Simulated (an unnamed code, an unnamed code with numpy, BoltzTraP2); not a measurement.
# Strain and the band edges of CuCl, part 2 of 2

Aim: how do the band edges of CuCl move and split under small strains? The cell was relaxed beforehand at this level; its volume lies 13.0 % under that of the starting entry.

unnamed code; DFT PBEsol, scalar-relativistic, plane waves, PAW.

So far. Step 5 (Strained cell: uniform, -0.5 %): The pressure is 0.98 GPa.

### Step 8. Strained cell: along z, +0.5 %

A stretch along z gives the potentials and stresses for that axis.

The cell differs from the one that the last finished run ended in (a 3.698 → 3.716 Å, c 6.184 → 6.215 Å; other edges change by under 0.2 %).

Contents of input.yaml:

```yaml
crystal:
  lattice:
    - [3.7164885804, 0.0, 0.0]
    - [-1.8582442902, 3.2185735235, 0.0]
    - [0.0, 0.0, 6.2152019961]
  atoms:
    - { symbol: Cu, position: [0.3333333333, 0.6666666667, 0.0087431436] }
    - { symbol: Cu, position: [0.6666666667, 0.3333333333, 0.5087431436] }
    - { symbol: Cl, position: [0.3333333333, 0.6666666667, 0.3762568564] }
    - { symbol: Cl, position: [0.6666666667, 0.3333333333, 0.8762568564] }
kpoints:
  mp_grid: { grid: [9, 9, 6] }
hamiltonian:
  xc: pbesol
scf:
  occupations: { method: gaussian, width: 0.01 }
  n_extra_bands: 8
output:
  forces: true
  stress: true
  eigenvalues: true
  eigenstates: { kpoints: [[0.0, 0.0, 0.0], [0.0, 0.0, 0.0]] }
  write_potential: true
  volumetric_format: npy
relax:
  adjacent_minimum: "off"
  f_tol: 0.002
  max_steps: 30
```

Launch:

```console
> dft run input.yaml --threads 2 --pin off --max-ram 5120MiB --backend cpu --events-out ev --progress --plain --runs-dir out
```

Numbers of over 12 decimals in the logs are rounded to 6 here.

The program printed:

```text
[...]
Crystal: 4 atoms, lattice volume = 74.345 Å³
Basis set: ecut = 420 eV, 1449 PW (Γ), exchange–correlation on 50×50×90 points (8 copies of the dense FFT grid, shifted against one another)
Bands: 34, of which v1, the nominal top of the filled ones, is band 26 counted from 1 (25 counted from 0)
Symmetry: 12 space group operations
[...]
--- Relaxed structure (4 steps of the walk, 4 accepted, 0 SCFs on fresh bases) ---
  F+E_penalty+E_count = -15300.62805257 eV   max|allowed force component| = 9.728e-4 eV/Å
  atoms:
    - { symbol: Cu, position: [0.333333, 0.666667, 0.00953136] }
    - { symbol: Cu, position: [0.666667, 0.333333, 0.509531] }
    - { symbol: Cl, position: [0.333333, 0.666667, 0.375469] }
    - { symbol: Cl, position: [0.666667, 0.333333, 0.875469] }
[key lines of the parts left out:]
SCF converged after 4 iterations
Free energy (F): -15300.628053 eV
Fermi energy:    8.384286 eV
P = ⅓ Tr σ = -0.3321 GPa (-3.321 kbar)
```

It took 9.7 s on 2 threads of Intel Xeon 6975P-C (Granite Rapids), shared host; peak memory 0.46 GiB.

From the run's Fermi level; bands 1 to 26 are filled. Levels at the listed points:

| k1 | k2 | k3 | band 24 (eV) | band 25 (eV) | band 26 (eV) | band 27 (eV) | band 28 (eV) | band 29 (eV) |
| --- | --- | --- | --- | --- | --- | --- | --- | --- |
| 0 | 0 | 0 | -0.3486 | -0.2938 | -0.2938 | 0.2936 | 2.625 | 6.216 |
| 0 | 0 | 0 | -0.3486 | -0.2938 | -0.2938 | 0.2936 | 2.625 | 6.216 |

### Step 9. Strained cell: along z, -0.5 %

The same strain reversed: the difference of the two runs gives the linear term.

The cell differs from the one that the last finished run ended in (c 6.215 → 6.153 Å).

input.yaml, as its differences from that of step 8:

```diff
@@ -4,3 +4,3 @@
     - [-1.8582442902, 3.2185735235, 0.0]
-    - [0.0, 0.0, 6.2152019961]
+    - [0.0, 0.0, 6.1533591901]
   atoms:
```

The program printed:

```text
[...]
Crystal: 4 atoms, lattice volume = 73.605 Å³
Basis set: ecut = 420 eV, 1425 PW (Γ), exchange–correlation on 50×50×90 points (8 copies of the dense FFT grid, shifted against one another)
Bands: 34, of which v1, the nominal top of the filled ones, is band 26 counted from 1 (25 counted from 0)
Symmetry: 12 space group operations
[...]
--- Relaxed structure (4 steps of the walk, 4 accepted, 0 SCFs on fresh bases) ---
  F+E_penalty+E_count = -15300.62805074 eV   max|allowed force component| = 4.955e-4 eV/Å
  atoms:
    - { symbol: Cu, position: [0.333333, 0.666667, 0.00798955] }
    - { symbol: Cu, position: [0.666667, 0.333333, 0.507990] }
    - { symbol: Cl, position: [0.333333, 0.666667, 0.377010] }
    - { symbol: Cl, position: [0.666667, 0.333333, 0.877010] }
[key lines of the parts left out:]
SCF converged after 4 iterations
Free energy (F): -15300.628051 eV
Fermi energy:    8.545946 eV
P = ⅓ Tr σ = 0.3394 GPa (3.394 kbar)
```

Run time: 9.7 s. Hardware: 2 threads; peak memory 0.46 GiB; 19 s of CPU time.

From the run's Fermi level; bands 1 to 26 are filled. Levels at the listed points:

| k1 | k2 | k3 | band 24 (eV) | band 25 (eV) | band 26 (eV) | band 27 (eV) | band 28 (eV) | band 29 (eV) |
| --- | --- | --- | --- | --- | --- | --- | --- | --- |
| 0 | 0 | 0 | -0.3749 | -0.3033 | -0.3033 | 0.3032 | 2.557 | 6.291 |
| 0 | 0 | 0 | -0.3749 | -0.3033 | -0.3033 | 0.3032 | 2.557 | 6.291 |

### Step 10. Deformation potentials

Levels of different cells share no zero. Differences between bands need none; single edges are taken against the potential at the nuclei and a deep semicore band.

This step: DFT PBEsol, scalar-relativistic, plane waves, PAW (unnamed code with numpy post-processing).

This step gave:

```
modulus for uniform scaling (Voigt)     : 62.5 GPa
conduction volume potential             : -5.703 eV, from the deepest semicore band
valence volume potential                : -3.554 eV, from the deepest semicore band
longitudinal constants                  : 73.7, 73.7, 95.5 GPa, along x, y and z of the run's Cartesian frame, ions relaxed
bulk modulus                            : 61.7 GPa
volume deformation potential of the gap : -2.149 eV, dE_gap/dlnV
```

Central differences at +-0.005; hydro per unit volume strain; mean over a degenerate set; potential at the nuclei: smooth potential under a Gaussian of 0.2 Å, mean over atoms; neither reference gives absolute potentials; axial rows are left out, since a level close to the edge can cross it under strain. Deformation, by row:

| strain | band | point | kx (Å⁻¹) | ky (Å⁻¹) | kz (Å⁻¹) | dE/d(strain), from the electrostatic potential at the nuclei (eV) | the same from the deepest semicore band (eV) | lowest branch less the mean (eV) | highest branch less the mean (eV) |
| --- | --- | --- | --- | --- | --- | --- | --- | --- | --- |
| hydro | conduction | Γ | 0 | 0 | 0 | -5.97 | -5.703 | - | - |
| hydro | valence | Γ | 0 | 0 | 0 | -3.821 | -3.554 | 0 | 0 |

One per cent more volume, by uniform scaling, moves the gap of 0.60 eV by -21 meV.

### Step 11. What came out

```json
{"modulus for uniform scaling (Voigt)": "62.5 GPa", "conduction volume potential": "-5.703 eV, from the deepest semicore band", "valence volume potential": "-3.554 eV, from the deepest semicore band", "longitudinal constants": "73.7, 73.7, 95.5 GPa, along x, y and z of the run's Cartesian frame, ions relaxed", "bulk modulus": "61.7 GPa", "volume deformation potential of the gap": "-2.149 eV, dE_gap/dlnV"}
```

What this shows: The gap changes by -2.15 eV per unit of uniform volume strain; no pressure coefficient is given, since the simple scheme used here fails for monoclinic and triclinic cells, for very soft cells and where levels near the edge can cross. Uniform shrinking of the cell opens the gap. Differences between bands need no reference. Shifts of a single edge depend on the reference, and neither one used here is absolute.

[Launcher and loader lines and one remark on files are left out of these logs.]

[Logs are printed without paths, hosts, clocks, repeated set-up lines and the standing remarks that a program may print on its own settings, such as how far it seeks lower states.]

[Hosts, paths, dates, database ids (printed as entryN), source tags and the programs' standing remarks are cut or masked in the printed files.]
